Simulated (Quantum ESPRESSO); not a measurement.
# λ and ρ(T) of ZrN (Fm-3m) from pw.x, ph.x and EPW, part 3 of 4

Wanted: λ, Tc and ρ(T) of ZrN (Fm-3m) from Quantum ESPRESSO and EPW.

Quantum ESPRESSO 7.5; DFT LDA, scalar-relativistic, plane waves, PseudoDojo 0.4.1 norm-conserving pseudopotentials.

So far. Step 3 (Ground state): The Fermi level lies at 18.21 eV and the pressure is -0.017 GPa. Step 4 (Phonons on the coarse mesh): The lowest mode off the zone centre lies at 86.2 cm⁻¹ and the highest of all solved modes at 523 cm⁻¹, so the solved wavevectors are stable. The acoustic modes at the centre lie within 9.7 cm⁻¹ of zero before the sum rule is imposed.

**7. Wannier functions and couplings**

Projections Zr s, d and N p start 9 Wannier functions; states up to 2.5 eV over the Fermi level are frozen, and the projected functions are kept without the localisation step. Hamiltonian, force constants and couplings go to real space.

epw1.in reads:

```
--
&inputepw
   prefix = 'x'
   outdir = './tmp'
   dvscf_dir = './save'
   elph = .true.
   etf_mem = 1
   nbndsub = 9
   bands_skipped = 'exclude_bands = 1-5'
   use_ws = .true.
   vme = 'wannier'
   asr_typ = 'crystal'
   nk1 = 8
   nk2 = 8
   nk3 = 8
   nq1 = 4
   nq2 = 4
   nq3 = 4
   amass(1) = 91.224
   amass(2) = 14.007
   epwwrite = .true.
   epwread = .false.
   wannierize = .true.
   num_iter = 0
   dis_win_max = 58.21
   dis_froz_max = 20.707
   proj(1) = 'Zr:s;d'
   proj(2) = 'N:p'
   wdata(1) = 'dis_num_iter = 600'
   wdata(2) = 'guiding_centres = .true.'
   wdata(3) = 'num_print_cycles = 50'
   wdata(4) = 'dis_mix_ratio = 0.7'
   band_plot = .true.
   filkf = 'path.dat'
   filqf = 'path.dat'
   fsthick = 100.0
   efermi_read = .true.
   fermi_energy = 18.2073
/
```

The run is started by

```
$ OMP_NUM_THREADS=1 mpirun -n 8 epw.x -nk 8 -in epw1.in > epw1.out
```

What it wrote:

```text
[the first part of the log is left out]
     Number of WS vectors for phonons      153
     Number of WS vectors for electron-phonon      153
     Maximum number of cores for efficient parallelization      306
     Inside velocity step 1
     Velocity matrix elements calculated
     Writing Hamiltonian, Dynamical matrix and EP vertex in Wann rep to file
     ===================================================================
     Memory usage:  VmHWM =       669Mb
                   VmPeak =      1138Mb
     ===================================================================
     Using q-mesh file: path.dat
     WARNING: q-point weigths do not add up to 1 [loadqmesh_serial]
     Size of q point mesh for interpolation:         38
     Using k-mesh file: path.dat
     WARNING: k-point weigths do not add up to 1 [loadkmesh_para]
     Size of k point mesh for interpolation:         38
     Fermi energy coarse grid =  18.207316 eV
     ===================================================================
     Fermi energy is read from the input file: Ef =  18.207300 eV
     ===================================================================
     Skipping    5 occupied bands:
     The Fermi level will be determined with   7.00000 electrons
              ibndmin =     1  ebndmin =    10.319 eV
              ibndmax =     9  ebndmax =    33.317 eV
     Number of ep-matrix elements per pool :         2430 ~=   18.98 Kb (@ 8 bytes/ DP)
     We only need to compute       38 q-points
     ===================================================================
     Memory usage:  VmHWM =       669Mb
                   VmPeak =      1138Mb
     ===================================================================
```

Elapsed: 19 min, on 8 MPI ranks of Arm Neoverse V1, shared host; 2.5 h of CPU time.

This step gave:

| Item | Value |
| --- | --- |
| r.m.s. error of the interpolated bands from 2 eV under to 1 eV over the Fermi level | 11.7 meV |
| largest error in that range | 37.7 meV |
| lowest interpolated frequency on the path | 0 cm⁻¹ |

The electronic bands at the labelled points (eV, zero at the Fermi level; # counts the bands kept):

```
          point     #1     #2     #3     #4     #5     #6    #7
              K  -5.62  -4.75  -4.57  -0.76   3.56   3.85  5.57
0.46 of the way  -6.56  -5.43  -4.52   1.06   1.11   3.03  3.68
              Γ  -2.70  -2.70  -2.70  -0.47  -0.47  -0.47  1.63
        halfway  -5.75  -4.75  -4.75   0.65   1.10   1.10  4.93
              L  -7.89  -5.90  -5.90   3.15   3.23   3.23  4.97
        halfway  -6.82  -5.33  -5.25   1.51   1.96   3.85  6.04
              W  -5.60  -4.79  -4.79   1.04   1.04   4.79  5.00
        halfway  -4.65  -4.51  -4.50  -1.50   3.58   4.53  4.79
              X  -4.53  -3.68  -3.17  -3.17   3.54   4.78  4.78
```

The same for Wannier interpolation:

```
point     #1     #2     #3     #4     #5     #6    #7
    K  -5.62  -4.75  -4.57  -0.76   3.75   3.95  6.67
    Γ  -2.70  -2.70  -2.70  -0.47  -0.47  -0.47  1.63
    L  -7.89  -5.90  -5.90   3.17   3.23   3.23  8.48
    W  -5.60  -4.79  -4.79   1.04   1.04   4.80  6.13
    X  -4.53  -3.68  -3.17  -3.17   4.38   4.78  4.78
```

The first set of electronic bands as a text plot (rows in eV, shown from -7.9 to 8.0 only):

```
    7.7 |  **   *                       ***   ***
    7.0 | *      *                    **         ***
    6.3 |*        **                  **       **** ********
    5.7 |**         *              ***  *     *    *        *****
    5.0 |  ***       **          ***     *****      *************
    4.4 |     ***    ***        *                  ***      ****
    3.7 |**      *     ****  *** **           *****         *  **
    3.0 | *** *******      **   *       *******           **
    2.4 |  ***    ** *****    **      ***     ***
    1.7 |    ****   *   ******      ****       *****     *
    1.0 |  **    *   **            ***             ******
    0.4 | *       ********      ****                     *
   -0.3 |              **********
   -0.9 |*                                                **
   -1.6 |                                                   *
   -2.3 |                                                    **
   -2.9 |               ******                                 **
   -3.6 |            *****    ***                            ****
   -4.2 |*       *******        ***                         *****
   -4.9 |******** *****          *****             ************
   -5.6 |* *******  *              *  *************   ****
   -6.2 | ***    ***                **             ***
   -6.9 |    ****                     **         **
   -7.6 |                               *********
         K                 Γ               L            W       X
```

The phonon branches at the labelled points (cm⁻¹):

```csv
point,branch 1,branch 2,branch 3,branch 4,branch 5,branch 6
K,178,190,207,431,475,509
0.46 of the way,149,173,211,479,502,527
Γ,0,0,0,508,508,508
halfway,136,136,203,497,521,521
L,163,163,179,476,502,502
halfway,159,174,200,459,474,505
W,87,217,217,443,450,450
halfway,159,212,229,450,480,502
X,205,205,236,485,510,510
```

The phonon branches as a text plot (rows in cm⁻¹):

```
    520 |******************  ************      **              **
    497 |     ************************** ******  ***      ******
    475 |*****  ****                    *********** **   *  *****
    453 |    ***                                 ************
    431 |****                                            ***
    409 |
    387 |
    365 |
    343 |
    321 |
    298 |
    276 |
    254 |
    232 |                                                ********
    210 |**** ******               *****         ****************
    188 |********   *            **     *********  *         **
    166 | ****** *   **               *************         *
    144 |       ****   *        *  ***             *
    122 |           *            **                 **    **
     99 |            ** **    **                      *  *
     77 |              *        *                      **
     55 |               ***  ***
     33 |               ***  *
     11 |                 ***
         K                 Γ               L            W       X
```

Near the Fermi level the interpolated bands miss those of pw.x by 12 meV r.m.s. and 38 meV at most, each level matched to the nearest interpolated one; the r.m.s. value is under the 60 meV set for going on.

**8. Coupling and Tc: fine k 16×16×16, q 8×8×8, width 0.15 eV, window 0.61 eV**

The couplings are interpolated to a fine mesh near the Fermi level; their sum gives α²F and λ, and the linearised gap equation gives Tc.

a2f-1.in reads:

```
--
&inputepw
   prefix = 'x'
   outdir = './tmp'
   dvscf_dir = './save'
   elph = .true.
   etf_mem = 1
   nbndsub = 9
   bands_skipped = 'exclude_bands = 1-5'
   use_ws = .true.
   vme = 'wannier'
   asr_typ = 'crystal'
   nk1 = 8
   nk2 = 8
   nk3 = 8
   nq1 = 4
   nq2 = 4
   nq3 = 4
   amass(1) = 91.224
   amass(2) = 14.007
   epwwrite = .false.
   epwread = .true.
   wannierize = .false.
   nkf1 = 16
   nkf2 = 16
   nkf3 = 16
   nqf1 = 8
   nqf2 = 8
   nqf3 = 8
   mp_mesh_k = .true.
   ephwrite = .true.
   eliashberg = .true.
   liso = .true.
   limag = .true.
   tc_linear = .true.
   tc_linear_solver = 'lapack'
   fsthick = 0.61
   degaussw = 0.15
   degaussq = 0.5
   nqstep = 500
   muc = 0.13
   wscut = 0.3
   nsiter = 500
   nstemp = 7
   temps = 0.5 1.0 2.0 4.0 8.0 16.0 32.0
/
```

The run is started by

```
$ OMP_NUM_THREADS=1 mpirun -n 8 epw.x -nk 8 -in a2f-1.in > a2f-1.out
```

What it wrote:

```text
[the first part of the log is left out]
            Electron smearing (eV) =    0.150000000000000D+00
                 Fermi window (eV) =    0.610000000000000D+00
     Finish writing .ephmat files
     ===================================================================
     Memory usage:  VmHWM =        59Mb
                   VmPeak =       534Mb
     ===================================================================
     Finish writing dos file x.dos
     Finish writing phdos files x.phdos and x.phdos_proj
     ===================================================================
     Solve isotropic Eliashberg equations
     ===================================================================
     Finish reading freq file
                  Fermi level (eV) =     1.8177717015E+01
     DOS(states/spin/eV/Unit Cell) =     3.6734019691E-01
            Electron smearing (eV) =     1.5000000000E-01
                 Fermi window (eV) =     6.1000000000E-01
     Nr irreducible k-points within the Fermi shell =        48 out of       145
           3 bands within the Fermi window
     Finish reading egnv file
     Max nr of q-points =       194
     Finish reading ikmap files
     Start reading .ephmat files
     Finish reading .ephmat files
     a2f file is not found to estimate initial gap: calculating a2f files
     Finish reading a2f file
     Electron-phonon coupling strength =    0.8023269
     Estimated Tc using McMillan expression =  12.7610 K for muc =   0.1300
     Estimated Tc using Allen-Dynes modified McMillan expression =  13.3203 K
     Estimated Tc using SISSO machine learning model =  12.9812 K
     Estimated w_log =  28.8461 meV
     Estimated BCS superconducting gap using McMillan Tc =   1.9354 meV
     WARNING WARNING WARNING
     The code may crash since tempsmax =   32.000 K is larger than McMillan Tc =    12.761 K
     Start: Solving (isotropic) linearized Eliashberg equation with solver = lapack
     For the first Temp.    0.50  K
       Total number of frequency points nsiw(     1) =   1108
       Cutoff frequency wscut =     0.3001
     Superconducting transition temp. Tc is the one which has Max. eigenvalue close to 1
      -----------------------------------------------------------------
             Temp.       Max.         nsiw     wscut    Nr. of iters
             (K)       eigenvalue    (itemp)   (eV)      to Converge
      -----------------------------------------------------------------
             0.50      3.2185197     1108      0.3001        1
             1.00      2.7602088      554      0.3002        1
             2.00      2.3043678      277      0.3005        1
             4.00      1.8521978      139      0.3021        1
             8.00      1.4052911       69      0.3010        1
            16.00      0.9668208       35      0.3075        1
            32.00      0.5465815       17      0.3032        1
      -----------------------------------------------------------------
     Finish: Solving (isotropic) linearized Eliashberg equation
```

Elapsed: 2 min, on 8 MPI ranks; 16 min of CPU time.

Numbers from this step:

```yaml
coupling_constant_lambda: 0.8023
log_mean_phonon_energy_omega_log: 28.85 meV
density_of_states_at_the_fermi_level: 0.3673 states/eV a spin and cell
fermi_level_on_the_fine_mesh: 18.18 eV
```

The a2F has structure finer than the step of the table below, so its rows give means over 2.5 meV, whole bins alone (the curve runs from 0.145 to 72.2 meV). Peaks (meV: height): 16.99: 0.519, 19.31: 0.648, 24.54: 1.27, 54.74: 0.366, 58.22: 1.03, 60.54: 1.16, 62.87: 1.00.

The a2F by phonon energy; means over each step:

| phonon energy (meV) | a2F |
| --- | --- |
| 2.5 | 0 |
| 5.0 | 2.6e-4 |
| 7.5 | 0.0130 |
| 10.0 | 0.0628 |
| 12.5 | 0.0179 |
| 15.0 | 0.0510 |
| 17.5 | 0.311 |
| 20.0 | 0.462 |
| 22.5 | 0.312 |
| 25.0 | 0.992 |
| 27.5 | 0.108 |
| 30.0 | 0.00335 |
| 32.5 | 0 |
| 35.0 | 0 |
| 37.5 | 0 |
| 40.0 | 0 |
| 42.5 | 0 |
| 45.0 | 0 |
| 47.5 | 0 |
| 50.0 | 0 |
| 52.5 | 0.0314 |
| 55.0 | 0.263 |
| 57.5 | 0.661 |
| 60.0 | 0.872 |
| 62.5 | 0.896 |
| 65.0 | 0.304 |
| 67.5 | 0.0123 |
| 70.0 | 0 |

λ = 0.802 and ħω_log = 28.8 meV. The eigenvalue passes 1 near 15 K.

**9. Resistivity: fine k 20×20×20, q 10×10×10, adaptive width, window 0.32 eV**

The Boltzmann equation is solved by iteration on a fine mesh; only states within the window around the Fermi level enter.

bte-1.in reads:

```
--
&inputepw
   prefix = 'x'
   outdir = './tmp'
   dvscf_dir = './save'
   elph = .true.
   etf_mem = 1
   nbndsub = 9
   bands_skipped = 'exclude_bands = 1-5'
   use_ws = .true.
   vme = 'wannier'
   asr_typ = 'crystal'
   nk1 = 8
   nk2 = 8
   nk3 = 8
   nq1 = 4
   nq2 = 4
   nq3 = 4
   amass(1) = 91.224
   amass(2) = 14.007
   epwwrite = .false.
   epwread = .true.
   wannierize = .false.
   nkf1 = 20
   nkf2 = 20
   nkf3 = 20
   nqf1 = 10
   nqf2 = 10
   nqf3 = 10
   mp_mesh_k = .true.
   scattering = .true.
   iterative_bte = .true.
   epmatkqread = .false.
   assume_metal = .true.
   int_mob = .false.
   carrier = .false.
   ngaussw = -99
   mob_maxiter = 200
   broyden_beta = 0.7
   fsthick = 0.32
   degaussw = 0.0
   nstemp = 6
   temps = 150 200 273 300 400 500
   restart = .false.
   selecqread = .false.
/
```

The run is started by

```
$ OMP_NUM_THREADS=1 mpirun -n 8 epw.x -nk 8 -in bte-1.in > bte-1.out
```

What it wrote:

```text
[the first part of the log is left out]
     =============================================================================================
     Start solving iterative Boltzmann Transport Equation
     =============================================================================================
     Iteration number:         1
     =============================================================================================
       Temp     Fermi        DOS        Population SR                 Conductivity
        [K]      [eV]    [states/Ry] [carriers per cell]               [Ohm.cm]^-1
     =============================================================================================
      150.000  18.2352   0.24490E+02  -0.84881E-15    0.128340E+06    0.251335E-12   -0.251763E-12
                                       0.52736E-14    0.116833E-12    0.128340E+06    0.933028E-12
                                       0.64104E-14   -0.256094E-12    0.124788E-11    0.128340E+06
      200.000  18.2335   0.98601E+01  -0.89989E-15    0.104823E+06   -0.161955E-12    0.255856E-12
                                      -0.26645E-14   -0.299766E-14    0.104823E+06   -0.463921E-13
                                       0.99335E-15   -0.122814E-12    0.769016E-13    0.104823E+06
      273.000  18.2304   0.56717E+00   0.42551E-15    0.805111E+05    0.129391E-12   -0.607469E-13
                                       0.27756E-14   -0.540213E-13    0.805111E+05    0.234368E-12
                                       0.25442E-14    0.357466E-14    0.262389E-12    0.805111E+05
      300.000  18.2291   0.15790E+00  -0.19181E-16    0.733866E+05   -0.136264E-13   -0.611384E-13
                                      -0.34417E-14   -0.706879E-13    0.733866E+05   -0.578577E-12
                                       0.98961E-15    0.404387E-13   -0.625958E-12    0.733866E+05
      400.000  18.2238   0.68075E+00  -0.17140E-16    0.534458E+05   -0.399052E-13    0.370838E-13
                                       0.14433E-14   -0.439810E-13    0.534458E+05   -0.472712E-12
                                      -0.85699E-17    0.347275E-13   -0.398329E-12    0.534458E+05
      500.000  18.2182   0.62214E+01   0.97697E-16    0.410166E+05   -0.172213E-13   -0.516510E-13
                                       0.11102E-14    0.342360E-13    0.410166E+05    0.167950E-12
                                       0.21538E-15    0.361224E-13    0.407532E-12    0.410166E+05
                                                      0.128340E+06    Max error
     [...]
     Iteration number:        17
     =============================================================================================
       Temp     Fermi        DOS        Population SR                 Conductivity
        [K]      [eV]    [states/Ry] [carriers per cell]               [Ohm.cm]^-1
     =============================================================================================
      150.000  18.2352   0.24490E+02   0.88453E-15    0.137813E+06    0.976511E-13    0.190502E-12
                                      -0.10714E-13   -0.124481E-12    0.137813E+06   -0.137856E-11
                                      -0.13436E-13    0.663164E-13   -0.308022E-11    0.137813E+06
      200.000  18.2335   0.98601E+01   0.43110E-15    0.113313E+06    0.102197E-12    0.407351E-13
                                       0.24425E-14   -0.276855E-12    0.113313E+06   -0.148918E-12
                                       0.88168E-15   -0.183563E-12   -0.216169E-12    0.113313E+06
      273.000  18.2304   0.56717E+00   0.86854E-15    0.875296E+05   -0.383606E-13   -0.109845E-12
                                      -0.18874E-14    0.350042E-13    0.875296E+05   -0.385855E-12
                                      -0.10090E-14    0.389596E-14    0.148588E-12    0.875296E+05
      300.000  18.2291   0.15790E+00  -0.20161E-16    0.798668E+05    0.306153E-13    0.183898E-12
                                      -0.88818E-15    0.120283E-12    0.798668E+05   -0.410662E-12
                                       0.98912E-15   -0.254972E-13    0.631520E-13    0.798668E+05
      400.000  18.2238   0.68075E+00  -0.17857E-16    0.582793E+05   -0.245447E-13   -0.941130E-13
                                       0.55511E-15   -0.121855E-12    0.582793E+05   -0.642916E-12
                                      -0.11192E-14    0.940435E-13   -0.412377E-12    0.582793E+05
      500.000  18.2182   0.62214E+01   0.20818E-15    0.447335E+05   -0.253786E-13    0.560041E-14
                                      -0.11102E-15    0.397708E-13    0.447335E+05   -0.583941E-12
                                       0.65920E-15    0.538615E-13   -0.946513E-13    0.447335E+05
                                                      0.477361E-06    Max error
```

The job ended after 3.7 min (8 MPI ranks; 29 min of CPU time).

Numbers from this step:

| Property | Result |
| --- | --- |
| iterations | 17 |
| resistivity at 300 K | 12.52 μΩ cm |

Resistivity, by row:

```
T (K)  rho_xx (μΩ cm)  rho_yy  rho_zz  relaxation-time approximation, mean of the axes (μΩ cm)
  150           7.256   7.256   7.256                                                    5.743
  200           8.825   8.825   8.825                                                     6.91
  273           11.42   11.42   11.42                                                    8.877
  300           12.52   12.52   12.52                                                    9.715
  400           17.16   17.16   17.16                                                    13.29
  500           22.35   22.35   22.35                                                    17.32
```

ρ(300 K) = 12.5 μΩ cm; the relaxation-time start gave 9.72. One mesh does not show convergence. The largest adaptive width printed is 0.46 eV, against a window of 0.32 eV outside which no state is counted.

(Part 3 of 4 ends here.)

[The logs of pw.x and epw.x are selected lines.]

[Logs are printed without paths, hosts, clocks, repeated set-up lines and the standing remarks that a program may print on its own settings, such as how far it seeks lower states.]

[Hosts, paths, dates, database ids (printed as entryN), source tags and the programs' standing remarks are cut or masked in the printed files.]
